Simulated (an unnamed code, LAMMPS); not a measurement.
# Relaxing amorphous ZrO2 at 4.89 g/cm^3 (84 atoms)

How does amorphous ZrO2 at 4.89 g/cm^3 (84 atoms) relax, and what do bonds, charges and levels look like afterwards?

Method: Kohn-Sham DFT, PBE, PAW (set soft_2), plane waves, in the unnamed code.

This is a report of a sequence of runs, with most program output left out.

### 1. Starting point

The cell holds 84 atoms: 28 Zr and 56 O. Its edges and angles: a = 10.544 Å, b = 10.544 Å, c = 10.544 Å, α = 90.0°, β = 90.0°, γ = 90.0°. 84 atoms (28 Zr, 56 O) placed at random at 4.89 g/cm³, melted at 5000 K for 10 ps at fixed volume with the Morse and Coulomb pair potential with partial charges (Pedone, Malavasi, Menziani, Cormack and Segre, J. Phys. Chem. B 110, 11780 (2006)). Quenched from 5000 K to 300 K at 50 K/ps and fixed volume, held 5 ps, then minimised at fixed cell. The density is one point of a scan and needn't be that of the real material.

Limits known from the start: The quench rate of 50 K/ps is orders of magnitude faster than experiment, which tends to freeze in extra defects. The starting topology of bonds comes from the classical model. Only the Γ point is sampled in the main run, in a cell whose shortest periodic width is 11 Å.

### 2. Making the structure

A classical potential makes the cell, at a small fraction of what the same run would cost in DFT.

This step: classical MD, Morse and Coulomb pair potential with partial charges (Pedone, Malavasi, Menziani, Cormack and Segre, J. Phys. Chem. B 110, 11780 (2006)) (LAMMPS 22 Jul 2025 - Update 4).

Input file in.lmp:

```
# melt-quench of Zr28O56
units metal
atom_style charge
boundary p p p
region box block 0 10.5436 0 10.5436 0 10.5436
create_box 2 box
mass 1 91.2240   # Zr
mass 2 15.9990   # O
create_atoms 1 random 28 35088 NULL overlap 1.5 maxtry 2000
create_atoms 2 random 56 35095 NULL overlap 1.5 maxtry 2000
pair_style hybrid/overlay pedone 5.5 coul/long 8.0
pair_coeff * * coul/long
pair_coeff 1 2 pedone 0.206237 2.479675 2.436997 1   # Zr-O
pair_coeff 2 2 pedone 0.042395 1.379316 3.618701 22   # O-O
set type 1 charge 2.4
set type 2 charge -1.2
kspace_style pppm 1.0e-4
neigh_modify delay 0 every 1 check yes
thermo_style custom step time temp pe press density
thermo_modify norm yes
timestep 0.002
thermo 100
min_style cg
minimize 1e-4 1e-4 200 2000
reset_timestep 0
velocity all create 5000 35089 mom yes dist gaussian
fix lim all nve/limit 0.05
fix lan all langevin 5000 5000 0.2 35090 zero yes
thermo 500
run 1000 post no
unfix lim
unfix lan
thermo 833
fix md all nvt temp 5000 5000 0.2
run 5000 post no
unfix md
thermo 4700
fix md all nvt temp 5000 300 0.2
run 47000 post no
unfix md
thermo 1250
fix md all nvt temp 300 300 0.2
run 2500 post no
unfix md
thermo 100
min_style cg
minimize 0 1e-3 2000 20000
write_dump all custom glass.dump id type xs ys zs modify sort id
```

Run with:

```
$ lmp -in in.lmp -log none -nocite
```

### 3. Single point at the start

The forces at the start show how far the geometry lies from a minimum of this functional.

Input file input.yaml:

```yaml
crystal:
  lattice:
    - [10.5436, 0.0, 0.0]
    - [0.0, 10.5436, 0.0]
    - [0.0, 0.0, 10.5436]
  atoms:
    - { symbol: Zr, position: [0.93253, 0.55881, 0.7418] }
    - { symbol: Zr, position: [0.2713, 0.75092, 0.27662] }
    - { symbol: Zr, position: [0.39621, 0.89206, 0.92032] }
    - { symbol: Zr, position: [0.72836, 0.74673, 0.99089] }
    - { symbol: Zr, position: [0.40452, 0.9523, 0.53409] }
    - { symbol: Zr, position: [0.41141, 0.25152, 0.35211] }
    - { symbol: Zr, position: [0.42258, 0.19857, 0.04818] }
    - { symbol: Zr, position: [0.2826, 0.44556, 0.8251] }
[... 72 atom lines left out ...]
    - { symbol: O, position: [0.55714, 0.78445, 0.87905] }
    - { symbol: O, position: [0.06445, 0.19652, 0.43673] }
    - { symbol: O, position: [0.87568, 0.3939, 0.83586] }
    - { symbol: O, position: [0.38841, 0.53394, 0.96438] }
kpoints:
  mp_grid: { grid: [1, 1, 1] }
hamiltonian:
  xc: pbe
scf:
  occupations: { method: fermi_dirac, width: 0.025 }
output:
  forces: true
```

Run with:

```
$ dft run input.yaml --threads 4 --pin off --max-ram 8192MiB --backend cpu --events-out ev --progress --plain --runs-dir out
```

The job ended after 22 s (4 threads of Arm Neoverse V1, shared host; peak memory 1.6 GiB; 75 s of CPU time).

Read from the output:

```yaml
free_energy: -149057.3372 eV
free_energy_per_atom: -1774.4921 eV/atom
scf_cycles: 11
r_m_s_force_component: 0.405 eV/Å
longest_force: 2.155 eV/Å
fermi_energy: 9.831 eV
```

The r.m.s. force component of 0.40 eV/Å sets the starting point.

Neighbours are counted within 2.82 Å (O-Zr).

Length of the force by element and coordination:

```csv
element,coordination,atoms,mean length of the force (eV/Å),spread,least,most
O,all,56,0.411,0.181,0.106,1.07
O,2,5,0.556,0.224,0.362,0.991
O,3,44,0.399,0.176,0.106,1.07
O,4,7,0.379,0.123,0.202,0.590
Zr,all,28,0.913,0.490,0.272,2.16
Zr,5,3,1.69,0.328,1.43,2.16
Zr,6,20,0.834,0.425,0.272,1.98
Zr,7,5,0.761,0.379,0.314,1.25
```

### 4. Relaxation

The atoms are relaxed in the fixed cell, aiming at the force tolerance of the input.

input.yaml: that of step 3 with these lines changed.

```diff
@@ -15 +15,4 @@
   forces: true
+relax:
+  f_tol: 0.04
+  max_steps: 250
```

The job ended after 2.4 min (4 threads; peak memory 1.6 GiB; 9 min of CPU time).

The steps of the relaxation:

```csv
step,energy less that of the first step (eV),largest force component (eV/Å)
1,0.0000,2.1287
2,-0.8782,0.9811
3,-1.3499,0.4246
4,-1.7825,0.2718
5,-1.9263,0.1582
6,-1.9308,0.2448
7,-1.9614,0.1956
8,-1.9694,0.1401
9,-1.9668,0.0683
10,-1.9745,0.0719
11,-1.9752,0.0475
12,-1.9758,0.0162
```

Relaxation step 9 was tried and not accepted.

The atoms that moved most (Å):

```csv
atom,dx,dy,dz,length
O46,-0.350,0.258,-0.357,0.563
O37,0.203,-0.002,-0.412,0.459
O45,-0.228,0.155,0.266,0.383
O70,-0.233,0.290,0.004,0.372
O75,-0.239,-0.172,-0.180,0.346
O47,0.164,-0.144,-0.220,0.310
Zr15,0.191,0.086,0.138,0.251
O67,-0.189,0.115,-0.103,0.243
```

The relaxation changed the energy by -23.5 meV/atom, and atoms moved by 0.17 Å r.m.s., 0.56 Å at most.

### 5. Structure statistics after relaxation

Bonds before and after, by the cutoffs listed below:

```csv
pair,bonds before,bonds after,mean before (Å),mean after (Å),spread before (Å),spread after (Å)
O-Zr,170,171,2.167,2.170,0.111,0.136
```

Density 4.89 g/cm³, 13.95 Å³ an atom.

g(r), total and by pair (bins of 0.1 Å):

```csv
r (Å),total,O-O,O-Zr,Zr-Zr
1.85,0.00,0.00,0.00,0.00
1.95,0.62,0.00,1.39,0.00
2.05,2.62,0.00,5.91,0.00
2.15,4.13,0.00,9.29,0.00
2.25,1.36,0.00,3.06,0.00
2.35,0.57,0.00,1.29,0.00
2.45,0.31,0.20,0.49,0.00
2.55,0.53,1.10,0.09,0.00
2.65,1.29,2.72,0.17,0.00
2.75,0.59,1.18,0.16,0.00
2.85,1.33,2.78,0.22,0.00
2.95,1.09,2.45,0.00,0.00
3.05,1.02,2.11,0.19,0.00
3.15,1.07,2.16,0.18,0.24
3.25,0.88,1.53,0.22,0.89
3.35,1.15,1.33,0.64,2.54
3.45,0.80,0.65,0.30,3.40
3.55,0.78,0.61,0.47,2.65
3.65,0.93,0.54,0.89,2.67
3.75,1.07,0.89,0.93,2.36
3.85,0.93,0.60,0.88,2.40
3.95,0.92,0.73,0.84,1.98
4.05,1.02,0.62,1.23,1.75
4.15,1.09,1.07,1.07,1.25
4.25,1.00,0.92,1.12,0.80
4.35,0.88,0.76,1.16,0.25
4.45,0.88,0.63,1.17,0.72
4.55,1.14,0.72,1.81,0.11
4.65,0.93,0.50,1.51,0.33
4.75,1.02,0.58,1.53,0.74
4.85,1.01,0.76,1.39,0.51
4.95,1.08,1.11,1.21,0.39
5.05,0.95,0.91,1.14,0.38
5.15,1.10,1.25,1.03,0.72
5.25,0.88,1.04,0.91,0.17
```

Bonds by pair of elements; cutoffs follow the first minimum of g(r), held within bounds set by covalent radii, and pairs that aren't listed don't count as bonded:

```csv
pair A-B,cutoff (Å),bonds,mean length (Å),spread (Å),shortest (Å),B about A,A about B
O-Zr,2.82,171,2.17,0.136,1.93,3.05,6.11
```

How many atoms have how many bonded neighbours:

```csv
element,mean,2,3,4,5,6,7
O,3.05,4,45,7,0,0,0
Zr,6.11,0,0,0,4,17,7
```

Bond angles, per cent of each kind in bins of 5°:

```csv
angle (°),O-Zr-O,Zr-O-Zr
60–65,0.7,0.0
65–70,4.3,0.0
70–75,10.2,0.0
75–80,10.2,0.0
80–85,10.6,1.1
85–90,9.0,1.7
90–95,7.7,1.1
95–100,7.9,12.7
100–105,3.4,16.0
105–110,2.9,17.1
110–115,3.4,6.6
115–120,3.2,5.5
120–125,2.0,8.8
125–130,2.7,3.9
130–135,2.5,9.4
135–140,2.5,6.1
140–145,3.2,2.8
145–150,2.0,3.9
150–155,2.3,0.6
155–160,4.5,1.7
160–165,2.9,0.0
165–170,0.5,0.6
170–175,0.9,0.6
175–180,0.5,0.0
```

Bond angles (no mean is given where the spread exceeds 20°):

```csv
angle,count,mean (°),spread (°)
O-Zr-O,442,-,-
Zr-O-Zr,181,116,17.3
```

Bond length by coordination (bonds to H left out):

```csv
element,coordination,atoms,mean bond length (Å)
O,2,4,2
O,3,45,2.16
O,4,7,2.27
Zr,5,4,2.08
Zr,6,17,2.16
Zr,7,7,2.23
```

For some of the pairs, g(r) has its first main peak near 2.1 Å (O-Zr) and 3.5 Å (Zr-Zr). By these cutoffs 80 % of O atoms have 3 and 61 % of Zr atoms have 6 bonded neighbours. Bonds at O atoms with 2 neighbours average 2.00 Å, against 2.27 Å at those with 4.

### 6. Single point at the relaxed geometry

The electronic structure is read at the final geometry, in a run of its own.

Input file input.yaml:

```yaml
crystal:
  lattice:
    - [10.5436, 0.0, 0.0]
    - [0.0, 10.5436, 0.0]
    - [0.0, 0.0, 10.5436]
  atoms:
    - { symbol: Zr, position: [0.92758, 0.55506, 0.74494] }
    - { symbol: Zr, position: [0.27752, 0.73416, 0.27916] }
    - { symbol: Zr, position: [0.39586, 0.88686, 0.91693] }
    - { symbol: Zr, position: [0.73317, 0.74615, 0.99102] }
    - { symbol: Zr, position: [0.4094, 0.94439, 0.52335] }
    - { symbol: Zr, position: [0.41064, 0.24146, 0.35688] }
    - { symbol: Zr, position: [0.41489, 0.19506, 0.0451] }
    - { symbol: Zr, position: [0.27047, 0.45195, 0.82998] }
[... 72 atom lines left out ...]
    - { symbol: O, position: [0.55758, 0.78617, 0.87345] }
    - { symbol: O, position: [0.06576, 0.20252, 0.45001] }
    - { symbol: O, position: [0.87795, 0.3961, 0.85017] }
    - { symbol: O, position: [0.38399, 0.53038, 0.9625] }
kpoints:
  mp_grid: { grid: [1, 1, 1] }
hamiltonian:
  xc: pbe
scf:
  occupations: { method: fermi_dirac, width: 0.025 }
output:
  forces: true
  stress: true
  populations: true
  dos:
    method: { smearing: { sigma: 0.08 } }
    de: 0.05
    projected: { site_lists: { O: [O], Zr: [Zr] } }
  eigenvalues: true
  write_density: true
  write_potential: true
  volumetric_format: npy
```

Wall time 27 s (4 threads); peak memory 1.6 GiB; 99 s of CPU time.

The run gave:

| Property | Result |
| --- | --- |
| free energy | -149059.3130 eV |
| free energy per atom | -1774.5156 eV/atom |
| SCF cycles | 10 |
| pressure | -5.637 GPa |
| r.m.s. force component | 0.00423 eV/Å |
| longest force | 0.01864 eV/Å |
| Fermi energy | 9.679 eV |
| gap (highest filled to lowest empty level) | 3.438 eV |
| spilling of the projection | 0.00442 |

Löwdin charges by element and coordination (they lack the spilled electrons, 0.035 e an atom on average):

```csv
element,coordination,atoms,mean charge (e),spread,least,most
O,all,56,-0.684,0.0271,-0.751,-0.634
O,2,4,-0.662,0.0188,-0.689,-0.641
O,3,45,-0.682,0.0246,-0.736,-0.634
O,4,7,-0.708,0.0299,-0.751,-0.671
Zr,all,28,1.47,0.0253,1.43,1.51
Zr,5,4,1.46,0.0194,1.43,1.48
Zr,6,17,1.47,0.0261,1.43,1.51
Zr,7,7,1.48,0.0244,1.44,1.50
```

States in the cell by windows of 1 eV, zero at the Fermi level; the larger projections on atomic orbitals stand beside the total:

```csv
from (eV),to (eV),total,O p,Zr d,O s
-18,-17,78.0,0.1,6.9,65.1
-17,-16,2.8,0.0,0.2,2.4
-16,-7,0.0,0.0,0.0,0.0
-7,-6,8.3,5.7,2.1,0.0
-6,-5,79.1,55.2,20.3,0.4
-5,-4,75.2,57.5,14.1,0.6
-4,-3,84.1,71.6,9.2,0.7
-3,-2,79.5,73.1,4.3,0.3
-2,-1,9.8,9.2,0.4,0.0
-1,1,0.0,0.0,0.0,0.0
1,2,5.9,0.6,5.0,0.1
2,3,64.3,6.6,54.2,1.0
3,4,70.1,10.3,54.1,1.8
```

Between -26 and -18 eV lie 31 more states.

The stored curve holds about 448 of the 672 electrons; the rest, give or take the few that broadening carries across the Fermi level, lie in deeper levels below its range.

The levels nearest the highest filled one (over half full), pooled over k-points and spins:

```csv
level less the highest filled one (eV),occupation
-0.325,2
-0.231,2
-0.22,2
-0.150,2
-0.105,2
0,2
3.44,0
3.60,0
3.71,0
3.78,0
3.79,0
3.83,0
```

Valence density in the bc plane at fractional x = 0.396, with atoms of Zr and O within 0.2 Å of it. It is the smooth field of the valence electrons, not physical close to the nuclei.

Ten even steps from '0' (0.0 e/Å³) to '9' (6.5 e/Å³), each cell a mean:
```
000001110000002894100000034420
000000000000001562000000155541
000000000000000110000000145531
110000000000000000000000012211
663000000000000000000000000002
994100124310000000000000000003
331000159610000000000000000001
000000135310000000000001100000
000000000000000000000013210000
000000000000000000000012210122
200000000000000232100000002555
310110000000002565200000002556
101110000000001465200000001343
000111121000000122000000000110
000002555200000000000000023200
000002555200000001100000268410
000001343100000027730000145300
000000000000000038841000001000
000000000000000013310000000000
000000000111000000000000000000
000001100111000000000000000000
000024421000000000000000000000
000146551000000000000000000000
000035541000001342000000000000
```
Columns run along b (10.5 Å), rows up along c (10.5 Å). Atoms in or near the plane, at fractional coordinates: Zr at (0.89, 0.92), Zr at (0.94, 0.52), Zr at (0.24, 0.36), Zr at (0.20, 0.05), O at (0.03, 0.77), O at (0.28, 0.72), O at (0.59, 0.28), O at (0.53, 0.96).

Electrostatic potential energy in the bc plane at fractional x = 0.396, with atoms of Zr and O within 0.2 Å of it. With pseudopotentials it is smooth inside the atoms' cores, unlike the true potential.

Values in eV, 13 rows by 16 columns, each cell a mean:
```
  8   8  -3  -8   5  11  13   2 -33  -8  14  12   4 -33 -50 -18
  8  11  10  10  12  12  10   8   6  12  14  13   5 -30 -46 -16
-30  -6  10   9   5  10   9   7  11  13  14  14  12   6   3  -1
-14   2  10  -1 -33  -5  13  12  13  14  14  14  13  13  13   7
  9  12  12  11   3  11  14  12  11  11  13  11  -9   6   7   4
-10  10  14  14  14  14  12   2 -18 -12   7  12   6   3 -29 -43
-13   5   6   9   8  12  10 -10 -52 -43   0  12  13   3 -35 -49
  8  10   1 -29 -30   0  10   4 -13  -8   7  12  12   5  -2   0
 14  12  -4 -48 -49  -7  11  13   8  -8   4   9   9 -20 -23  11
 14  13   8  -4  -4   7  13  13   2 -34  -8   7   7   6   7  13
 13  12   9   7   9   4  11  10   6   5  10  10  10  12  12  13
 12   6 -19 -31  -4   9  12   6   0   4  10  12  13  13  13  13
 11   2 -40 -54 -18   9  12   9  -6   5  12  13  11   4   1   7
```
Columns run along b (10.5 Å; values clipped at the 3rd and 97th percentile), rows up along c (10.5 Å). Atoms in or near the plane, at fractional coordinates: Zr at (0.89, 0.92), Zr at (0.94, 0.52), Zr at (0.24, 0.36), Zr at (0.20, 0.05), O at (0.03, 0.77), O at (0.28, 0.72), O at (0.59, 0.28), O at (0.53, 0.96).

Mean Löwdin charges: O -0.68, Zr +1.47 e (they miss 0.44 % of the electrons, so they add up to more than the cell's charge). The largest share in the top eV of filled states is O p (94 % of the projected weight), and in the lowest eV of empty states Zr d (86 % of the projected weight).

Local excerpt of 9 atoms (numbers count through the whole input) about O42, whose charge lies farthest from its element's mean; x, y, z are measured from there.

```csv
atom,x,y,z,distance (Å),bonds,Löwdin charge (e)
O42,0.00,0.00,0.00,0.00,4,-0.75
Zr26,1.13,-1.69,0.76,2.17,6,1.46
Zr17,-2.11,-0.81,0.13,2.27,7,1.44
Zr27,-0.21,0.86,-2.16,2.34,6,1.50
Zr8,1.53,1.53,1.20,2.47,6,1.47
O78,-0.75,-2.52,0.36,2.66,3,-0.73
O56,-2.25,0.78,-1.18,2.66,4,-0.68
O63,2.68,-0.32,0.01,2.69,3,-0.64
O51,1.58,-0.28,2.30,2.80,3,-0.65
```

The column of bonds counts only the pairs O-Zr within 2.82 Å; other neighbours, such as metal atoms beside each other in a compound, aren't counted, and periodic images can show an atom twice.

### 7. K-mesh 2×2×2

A denser mesh tests the sampling of the Brillouin zone.

input.yaml: that of step 6 with these lines changed.

```diff
@@ -8,3 +8,3 @@
 kpoints:
-  mp_grid: { grid: [1, 1, 1] }
+  mp_grid: { grid: [2, 2, 2] }
 hamiltonian:
@@ -22,4 +22 @@
   eigenvalues: true
-  write_density: true
-  write_potential: true
-  volumetric_format: npy
```

Wall time 4.3 min (4 threads); peak memory 6.3 GiB; 17 min of CPU time.

The program notes that it cut back its work space to fit the memory limit.

Geometry and reference: those of the single point at the relaxed geometry.

Forces differ from those of the single point at the relaxed geometry by 15 meV/Å r.m.s.; the energy by -1.0 meV/atom and the gap by -0.052 eV. It took 4.3 min and 10 cycles; the reference's time can't be set against it, since the two runs asked for unlike analyses.

(Continued in part 2 of 2.)

[Logs are printed without paths, hosts, clocks, repeated set-up lines and the standing remarks that a program may print on its own settings, such as how far it seeks lower states.]

[Hosts, paths, dates, database ids (printed as entryN), source tags and the programs' standing remarks are cut or masked in the printed files.]
